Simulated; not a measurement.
# The self-interstitial Zn_i (4-fold void) in ZnP2O6 (C2/c) at charge −1, part 2 of 2

One charge state (−1) of a self-interstitial in ZnP2O6 (C2/c), run in a cell of 72 host atoms with 1 Zn put in.

Plane-wave PAW DFT, PBEsol and LDA; relaxation and single points of a defect supercell at fixed charge in a uniform background.

So far: Starting point; Relaxing the atoms, PBEsol.

### Step 2. Relaxing the atoms, PBEsol (continued)

Level of this step: plane-wave PAW DFT, PBEsol; relaxation of all atoms of a defect supercell at fixed charge in a uniform background.

Relaxation path:

| step | energy less that of the first step (eV) | largest force component (eV/Å) |
| --- | --- | --- |
| 1 | 0.0000 | 5.8913 |
| 2 | -1.9709 | 3.2608 |
| 3 | -3.4000 | 0.7203 |
| 4 | -3.5207 | 0.6464 |
| 5 | -3.5839 | 0.3667 |
| 6 | -3.6105 | 0.0927 |
| 7 | -3.6182 | 0.0456 |
| 8 | -3.6199 | 0.0408 |
| 9 | -3.6223 | 0.0425 |
| 10 | -3.6012 | 0.3318 |
| 11 | -3.6299 | 0.0975 |
| 12 | -3.6398 | 0.1459 |
| 13 | -3.6448 | 0.3165 |
| 14 | -3.6874 | 0.2559 |
| 15 | -3.7056 | 0.2310 |
| 16 | -3.7219 | 0.1953 |
| 17 | -3.6921 | 0.1936 |
| 18 | -3.7300 | 0.0569 |
| 19 | -3.7306 | 0.0780 |
| 20 | -3.7211 | 0.1198 |
| 21 | -3.7330 | 0.0192 |

Relaxation steps 10, 17, 20 were tried and not accepted.

The atoms that moved most (Å, from the sites as typed, ahead of the random displacement, the mean shift of all atoms taken out):

| atom | dx | dy | dz | length |
| --- | --- | --- | --- | --- |
| O37 | 0.565 | 0.071 | 0.282 | 0.636 |
| Zn73 | -0.321 | 0.432 | 0.198 | 0.573 |
| O41 | -0.158 | 0.282 | -0.144 | 0.354 |
| Zn5 | 0.124 | -0.300 | -0.049 | 0.328 |
| O65 | 0.180 | -0.243 | 0.109 | 0.321 |
| P21 | 0.223 | -0.031 | 0.101 | 0.247 |
| O53 | -0.156 | 0.093 | -0.139 | 0.229 |
| P9 | -0.133 | 0.150 | -0.105 | 0.227 |

The largest force component ends at 0.0192 eV/Å, within the tolerance of 0.02 eV/Å. The energy fell by 3.73 eV, counted from the randomly displaced start.

Neighbours of Zn73 at the end:

| atom | distance (Å) |
| --- | --- |
| O35 | 2.226 |
| O41 | 2.316 |
| Zn5 | 2.370 |
| O47 | 2.480 |
| O63 | 2.648 |
| O37 | 2.742 |
| O59 | 2.773 |
| O50 | 2.910 |

### Step 3. Single point on the relaxed structure

Defect states can disperse in a cell of this size, so the energy is taken again at a 2×2×2 shifted mesh, on the relaxed structure. This run also reports how far each state near the gap is spread, and the spin density at the nuclei.

The sampling is now a 2×2×2 shifted mesh.

File qm1_M1.point/input.yaml:

```yaml
crystal:
  checkpoint: "../qm1_M1.relax.run"
  host: checkpoint
total_charge: -1
basis:
  ecutwfc: 420
  xc_grid: 2
hamiltonian:
  xc: pbesol
kpoints:
  mp_grid: { grid: [2, 2, 2], shift: [0.5, 0.5, 0.5] }
magnetization:
  spin_polarized: true
  initial_magnetization: 1
  spin_locking: { lock_magnetization: hard }
scf:
  occupations: { method: fermi_dirac, width: 0.01 }
  max_iter: 100
output:
  forces: true
  eigenvalues: true
  charged_corrections:
    epsilon: [2.92, 3.0, 2.95]
    static_epsilon: [[6.07, 0.0, -0.33], [0.0, 7.97, 0.0], [-0.33, 0.0, 7.91]]
    defect_position: [0.968488, 0.281512, 0.218488]
  eigenstates: { localisation: true }
  populations: true
  efg: {}
checkpoint:
  read: "../qm1_M1.relax.run"
  write: "../qm1_M1.point.run"
  compress: false
  write_wavefunctions: false
  write_every: 100000
```

On the command line:

```bash
$ dft run input.yaml --threads 4 --pin off --max-ram 7536MiB --backend cpu --events-out ev --progress --plain --runs-dir out
```

Numbers of over 12 decimals in the logs are rounded to 6 here.

Output:

```text
[...]
crystal.checkpoint: the structure is that of <dir>, a `relax` run, at its step 21: its result, under pbesol at a charge of -1 e; 73 atoms read, 0 with a starting moment; crystal.structure_sha256 for this input is
[...]
Crystal: 73 atoms, lattice volume = 823.122 Å³
Basis set: ecut = 420 eV, 16069 PW (Γ), exchange–correlation on 144×128×180 points (8 copies of the dense FFT grid, shifted against one another)
Bands: 312, of which v1, the nominal top of the filled ones, is band 239 counted from 1 (238 counted from 0)
Symmetry: 1 space group operations
[...]
k-points: 4 of 8 (time reversal used)
[...]
Stability of the state it starts from, as read at its close in the collinear treatment: not read negative (Ritz values of 1 − χ₀K, real part plus size of imaginary part, from 1.1 to 1.1, by its mixing steps under no symmetry); [...]
Starting moments: Σ|m| = 1 μB on 73 of 73 sites; this step starts from the density that it was given
[...]
iter 1 solved again at ethr=2.77e-6 eV; its pass at ethr=3.10e-3 eV (dr2=1.32e-2 eV) is discarded
[...]
SCF iter   9: F=-68303.203957 eV  HF=-68303.203957 eV  |F-HF|=1.15e-8  |Δ(HF+E_count)|=   3.15e-8  Δρ=6.17e-7 (↑6.08e-7 ↓6.17e-7)  dr2=1.32e-8  dr2_m=4.41e-10  M=1.000 μB ∫|m|=1.043 μB  ethr=1.48e-11  ⟨swp⟩=4.0  Hψ=6414  notcnv=0
SCF 1 converged in 9 iterations: F = -68303.203957 eV  dr2 = 1.32e-8
[...]
SCF converged after 9 iterations
[...]
Magnetization: 1.0000 μB (239.0000 up, 238.0000 down)
Absolute magnetization: 1.0262 μB (∫|ρ↑−ρ↓|, with the PAW one-centre terms)
[...]
Per-site moments (μB) at R_I (Å): [(0.00711027, 0.818199), (0.00568362, 0.826445), (0.011460, 0.823907), [... 70 left out ...]
Free energy (F): -68303.203957 eV
[...]
Internal energy: -68303.203877 eV  (E = F + TS)
E sigma→0 (E₀):  -68303.203917 eV
Entropy (-TS):   -0.000080 eV (-0.001 meV/atom)
Fermi energy:    10.081514 (↑ 10.314516, ↓ 8.908913) eV
[...]
--- Forces (eV/Å), atoms counted from 1 ---
  atom   1  Zn     0.00852401    -0.02293318    -0.03308223
  atom   2  Zn    -0.00571191    -0.00512670     0.02442809
  [... 2 atoms left out ...]
  atom   5  Zn    -0.02081919    -0.06205138    -0.03242292
  [... 13 atoms left out ...]
  atom  19  P      0.02747657     0.06554628    -0.01299786
  [... 15 atoms left out ...]
  atom  35  O     -0.10195870    -0.08010010    -0.02919403
  [... 1 atom left out ...]
  atom  37  O      0.06256020    -0.03416983     0.04222656
  [... 3 atoms left out ...]
  atom  41  O     -0.05435751     0.00725399     0.00281919
  [... 5 atoms left out ...]
  atom  47  O      0.00045799     0.03807450     0.01273534
  [... 7 atoms left out ...]
  atom  55  O      0.00384420    -0.04644571     0.03026078
  [... 3 atoms left out ...]
  atom  59  O      0.02264219    -0.01911145    -0.02438232
  [... 3 atoms left out ...]
  atom  63  O     -0.04770921    -0.05840756     0.02676904
  [... 9 atoms left out ...]
  atom  73  Zn     0.07207236     0.02974510     0.02692189
  max |Σ_I F_I| component: 2.17e-5 eV/Å
--- PAW observables at the nuclei: V_zz in 10²¹ V/m², potentials from the cell's mean, atoms counted from 1 ---
  [... 8 lines on atoms farther from the defect left out ...]
  atom   5  Zn V_zz =    +6.298788   η = 0.6604   by run symmetry: allowed
            electrostatic potential = -3942.552427 V   contact ρ = 166262.049837 e/Å³   contact ρ_s (e/Å³): all electrons +3.646675, valence +3.590548
  [... 26 lines on atoms farther from the defect left out ...]
  atom  19  P  V_zz =    -6.454407   η = 0.3401   by run symmetry: allowed
[...]
atom  35  O  V_zz =    +9.319023   η = 0.2936   by run symmetry: allowed
[...]
atom  37  O  V_zz =    +8.681237   η = 0.1834   by run symmetry: allowed
[...]
atom  41  O  V_zz =    +9.134741   η = 0.0976   by run symmetry: allowed
[...]
atom  47  O  V_zz =    +9.012681   η = 0.3042   by run symmetry: allowed
[...]
atom  55  O  V_zz =   +13.925247   η = 0.3456   by run symmetry: allowed
[...]
atom  59  O  V_zz =   +14.099586   η = 0.3074   by run symmetry: allowed
[...]
atom  63  O  V_zz =   +13.802502   η = 0.2837   by run symmetry: allowed
[...]
atom  73  Zn V_zz =    -5.310799   η = 0.5026   by run symmetry: allowed
[...]
--- Charged-cell corrections in eV (Makov–Payne, q = -1.000 e, ε = [2.920, 3.000, 2.950] of the electrons, [[6.070, 0.000, -0.330], [0.000, 7.970, 0.000], [-0.330, 0.000, 7.910]] with the ions) ---
[...]
F Makov-Payne    = n/a  (the rows are of the electrons' constant alone; dft place-levels tells what screens the charge)
[...]
--- Band table (eV; the first three rows and the last of 8) ---
[...]
[... further k-points left out ...]
--- Löwdin populations: 73 sites ---
  site symbol       q [e]    m [muB]
     0     Zn     10.5162     0.0369
     1     Zn     10.5105     0.0283
  [... 2 atoms left out ...]
     4     Zn     10.7811     0.0550
  [... 13 atoms left out ...]
    18      P      2.8777     0.0274
  [... 15 atoms left out ...]
    34      O      6.9105     0.0101
  [... 1 atom left out ...]
    36      O      6.8576     0.0061
  [... 3 atoms left out ...]
    40      O      6.9247     0.0042
  [... 5 atoms left out ...]
    46      O      6.9241     0.0099
  [... 7 atoms left out ...]
    54      O      6.7286     0.0053
  [... 3 atoms left out ...]
    58      O      6.7303     0.0041
  [... 3 atoms left out ...]
    62      O      6.7387     0.0069
  [... 9 atoms left out ...]
    72     Zn     11.4920     0.0286
  spilling = 0.015238 (of n_electrons = 477.000000)
```

Run time: 3.2 min. Hardware: 4 threads of Intel Xeon Platinum 8259CL at 2.50GHz (Skylake/Cascade Lake), shared host; peak memory 5.2 GiB; 12 min of CPU time.

The column dr2 measures how far the density is from self-consistency, as an energy; F and HF (Harris–Foulkes) agree once it is small.

Under PBEsol at a 2×2×2 shifted mesh the largest force component on this structure is 0.11 eV/Å, so it isn't at rest in these settings.

States next to the filling edge at the first k-point, on the run's own zero (eigenstates.tsv). The participation number counts the atoms that a state is spread over, of 73; bands count from 0.

| spin | band | energy (eV) | occupation | participation | largest share on | share |
| --- | --- | --- | --- | --- | --- | --- |
| down | 232 | 4.451 | 1.00 | 32.1 | O37 | 0.09 |
| down | 233 | 4.493 | 1.00 | 46.0 | O34 | 0.04 |
| down | 234 | 4.523 | 1.00 | 31.6 | O37 | 0.08 |
| down | 235 | 4.550 | 1.00 | 34.5 | O33 | 0.06 |
| down | 236 | 4.617 | 1.00 | 23.3 | O65 | 0.10 |
| down | 237 | 7.865 | 1.00 | 5.0 | Zn73 | 0.40 |
| down | 238 | 9.909 | 0.00 | 61.1 | Zn73 | 0.04 |
| down | 239 | 10.623 | 0.00 | 12.3 | Zn5 | 0.21 |
| down | 240 | 10.993 | 0.00 | 54.0 | P11 | 0.04 |
| down | 241 | 11.159 | 0.00 | 40.6 | Zn4 | 0.08 |
| down | 242 | 11.211 | 0.00 | 57.6 | P10 | 0.03 |
| up | 233 | 4.482 | 1.00 | 46.1 | O34 | 0.04 |
| up | 234 | 4.512 | 1.00 | 31.7 | O37 | 0.08 |
| up | 235 | 4.540 | 1.00 | 34.3 | O33 | 0.06 |
| up | 236 | 4.607 | 1.00 | 23.2 | O65 | 0.10 |
| up | 237 | 7.817 | 1.00 | 5.1 | Zn73 | 0.40 |
| up | 238 | 9.862 | 1.00 | 60.3 | Zn73 | 0.04 |
| up | 239 | 10.554 | 0.00 | 12.3 | Zn5 | 0.21 |
| up | 240 | 10.954 | 0.00 | 53.8 | P11 | 0.04 |
| up | 241 | 11.117 | 0.00 | 39.3 | Zn4 | 0.09 |
| up | 242 | 11.171 | 0.00 | 57.8 | P10 | 0.03 |
| up | 243 | 11.238 | 0.00 | 43.2 | Zn2 | 0.07 |

Valence electrons by atom (Löwdin), nearest atoms first, with the excess over far atoms of the same element, which can also hold differences between inequivalent host sites (the log counts sites from 0):

| atom | distance from the centre (Å) | electrons | excess |
| --- | --- | --- | --- |
| Zn73 | 0.57 | 11.492 | 0.971 |
| O35 | 2.16 | 6.910 | 0.081 |
| O63 | 2.34 | 6.739 | -0.091 |
| O59 | 2.36 | 6.730 | -0.099 |
| O47 | 2.57 | 6.924 | 0.094 |
| O37 | 2.79 | 6.858 | 0.028 |
| P19 | 2.80 | 2.878 | 0.022 |
| Zn5 | 2.80 | 10.781 | 0.260 |

The atoms' spheres hold 0.42 of the 1 μB, none over 0.02 μB.

Contact couplings A = (2/3) μ0 ge μB gN μN ρs / (2S h), for each element's most abundant magnetic isotope:

| atom | isotope | distance from the centre (Å) | contact spin density (e/Å³) | A (MHz) |
| --- | --- | --- | --- | --- |
| P19 | 31P | 2.80 | 1.00 | 269.4 |
| P24 | 31P | 3.86 | 0.948 | 254.4 |
| P12 | 31P | 5.36 | 0.880 | 236.3 |
| Zn8 | 67Zn | 3.16 | 5.15 | 213.7 |
| P15 | 31P | 3.41 | 0.780 | 209.4 |
| P10 | 31P | 5.34 | 0.778 | 208.9 |
| P22 | 31P | 4.83 | 0.768 | 206.2 |
| P11 | 31P | 3.27 | 0.754 | 202.4 |
| P13 | 31P | 5.32 | 0.684 | 183.6 |
| P20 | 31P | 5.55 | 0.630 | 169.1 |

### Step 4. Levels and charges at this geometry, LDA

LDA on the same structure is run to see how far the result rests on the functional, though not on the errors that semilocal functionals share; the sampling changes too, to one point at (¼, ¼, ¼), so differences hold both changes. This run also reports how far each state near the gap is spread, and the spin density at the nuclei.

The sampling is now one point at (¼, ¼, ¼).

qm1_M1.lda/input.yaml, as its differences from qm1_M1.point/input.yaml of step 3:

```diff
@@ -8,5 +8,5 @@
 hamiltonian:
-  xc: pbesol
+  xc: lda
 kpoints:
-  mp_grid: { grid: [2, 2, 2], shift: [0.5, 0.5, 0.5] }
+  mp_grid: { grid: [1, 1, 1], shift: [0.25, 0.25, 0.25] }
 magnetization:
@@ -29,4 +29,3 @@
 checkpoint:
-  read: "../qm1_M1.relax.run"
-  write: "../qm1_M1.point.run"
+  write: "../qm1_M1.lda.run"
   compress: false
```

Output:

```text
[...]
Crystal: 73 atoms, lattice volume = 823.122 Å³
Basis set: ecut = 420 eV, 16069 PW (Γ), exchange–correlation on 144×128×180 points (8 copies of the dense FFT grid, shifted against one another)
Bands: 312, of which v1, the nominal top of the filled ones, is band 239 counted from 1 (238 counted from 0)
Symmetry: 1 space group operations
[...]
k-points: 1
[...]
Starting moments: Σ|m| = 1 μB on 73 of 73 sites
[...]
SCF iter   1: F=—  HF=-67545.190039 eV  |F-HF|=—  |Δ(HF+E_count)|=         —  Δρ=6.06e-2 (↑5.99e-2 ↓6.06e-2)  dr2=1.30e2  dr2_m=7.83e-2  M=1.000 μB ∫|m|=1.050 μB  β_m=0.30  ethr=3.10e-3  ⟨swp⟩=6.0  Hψ=2750  notcnv=0  defer=110
[...]
atom  63  O  V_zz =   +13.786694   η = 0.2834   by run symmetry: allowed
[...]
atom  73  Zn V_zz =    -5.092617   η = 0.5563   by run symmetry: allowed
[...]
--- Band table (eV) ---
[...]
--- Löwdin populations: 73 sites ---
  site symbol       q [e]    m [muB]
     0     Zn     10.5277     0.0359
     1     Zn     10.5287     0.0354
[...]
4     Zn     10.7823     0.0479
[...]
18      P      2.8851     0.0258
[...]
34      O      6.9054     0.0089
  [... 1 atom left out ...]
    36      O      6.8536     0.0062
[...]
40      O      6.9195     0.0052
[...]
46      O      6.9168     0.0071
  [... 7 atoms left out ...]
    54      O      6.7234     0.0060
  [... 3 atoms left out ...]
    58      O      6.7245     0.0045
  [... 3 atoms left out ...]
    62      O      6.7327     0.0078
  [... 9 atoms left out ...]
    72     Zn     11.5003     0.0397
  spilling = 0.015344 (of n_electrons = 477.000000)
[key lines of the parts left out:]
SCF converged after 14 iterations
Magnetization: 1.0000 μB (239.0000 up, 238.0000 down)
Free energy (F): -67500.402522 eV
Fermi energy:    9.583474 (↑ 9.891640, ↓ 8.566805) eV
```

Elapsed: 61 s, on 4 threads; peak memory 2.8 GiB.

Under LDA at one point at (¼, ¼, ¼) the largest force component on this structure is 0.38 eV/Å, so it isn't at rest in these settings.

Under LDA at one point at (¼, ¼, ¼), the highest filled state is spin up, spread over 60 of 73 atoms, and the lowest empty one, 0.03 eV above it, is spin down, spread over 60 of 73 atoms.

The atoms' spheres hold 0.43 of the 1 μB, none over 0.02 μB.

Isotropic hyperfine couplings from the contact spin densities (Fermi contact term with core polarisation, no dipolar part), the largest:

| atom | isotope | distance from the centre (Å) | contact spin density (e/Å³) | A (MHz) |
| --- | --- | --- | --- | --- |
| P19 | 31P | 2.80 | 1.01 | 270.6 |
| P24 | 31P | 3.86 | 0.919 | 246.5 |
| P11 | 31P | 3.27 | 0.812 | 217.8 |
| P12 | 31P | 5.36 | 0.808 | 216.9 |
| P16 | 31P | 3.30 | 0.751 | 201.6 |

From the caveats of place-levels on the PBEsol run of this state at a 2×2×2 shifted mesh, each cut to its opening words:

- charge −1 (1 μB): it parts from the run at its places by a charge that spreads by about 2.9 Å along one vector (1.2 Å or more is wide), by its potential at epsilon [2.92, 3, [...]
- charge −1 (1 μB): a band-filling correction moves a carrier to the host's band edge, which changes its energy by -0.812 eV
- charge −1 (1 μB): its displacements don't fall off away from the defect: farther atoms stand 0.086 Å off the host's places
- charge −1 (1 μB): its moments are held at its close (magnetization.spin_locking), by a field of 0.172 eV a Bohr magneton, and its energy and levels are of the state that this [...]

### Step 5. Outcome

```
charge                                                                  : −1
total moment                                                            : 1.00 μB, locked in the input
energy gained in the first finished relaxation of this state as set up  : 3.73 eV, from the start as set up
largest displacement from the places given at the start (PBEsol)        : 0.64 Å
neighbours of Zn73 (PBEsol)                                             : O 2.23, O 2.32, Zn 2.37, O 2.48, O 2.65, O 2.74, O 2.77 Å
states at the filling edge (PBEsol, 2×2×2 shifted mesh)                 : highest filled above lowest empty
highest filled state at the first k-point (LDA, one point at (¼, ¼, ¼)) : spin up, spread over 60 of 73 atoms
lowest empty state at the first k-point (LDA, one point at (¼, ¼, ¼))   : 0.03 eV above it, spin down, spread over 60 of 73 atoms
```

What this shows: At charge −1 the cell relaxes by 3.73 eV from its start (a figure that depends in part on that start) in its first finished relaxation; after the last one (PBEsol) atoms stand up to 0.64 Å from the places given at the start; at the first k-point (LDA, one point at (¼, ¼, ¼)) the highest filled state is spread over 60 of 73 atoms and the lowest empty one lies 0.03 eV above it. place-levels (PBEsol) holds charge −1 at 1 μB, and puts (0/−1) at 4.87 eV (with band filling) above the valence top, with a gap of 4.82 eV. The energy fell by 3.733 eV from the randomly displaced start; against the sites as typed, O37 ends farthest off, by 0.64 Å, once the mean shift is taken out. Under PBEsol at a 2×2×2 shifted mesh the largest force component on this structure is 0.11 eV/Å, so it isn't at rest in these settings. Against a neutral run at the same places, place-levels reads the difference in charge as wide (2.89 Å where it is widest against the cell, wide from 1.20 Å); the carrier so read can be that of either run. Under PBEsol at a 2×2×2 shifted mesh, the highest filled level lies above the lowest empty one, over k-points or spin channels, under a smearing of 0.01 eV. Under PBEsol at a 2×2×2 shifted mesh, the place-levels run that reads this state adds a band-filling term of -0.81 eV, which it does where it finds carriers beyond a band edge of the host. Under PBEsol the spin or a carrier reads as spread out; as far as it is, those hyperfine couplings shrink as the cell grows and aren't those of a centre alone. Under LDA at one point at (¼, ¼, ¼), the place-levels run that reads this state adds a band-filling term of -0.60 eV, which it does where it finds carriers beyond a band edge of the host. What this leaves open (PBEsol results): PBEsol makes the gap too small and tends to spread out bound carriers; force components of up to 0.11 eV/Å remain in a run at the final settings.

[Logs are printed without paths, hosts, clocks, repeated set-up lines and the standing remarks that a program may print on its own settings, such as how far it seeks lower states.]

[Hosts, paths, dates, database ids (printed as entryN), source tags and the programs' standing remarks are cut or masked in the printed files.]

[A defect's name tells the site on which it was built; relaxed atoms can leave that site.]

[For some hosts the program warned that the k-mesh of the response run may be too coarse for force constants and the static dielectric constant; such warnings are not shown here.]
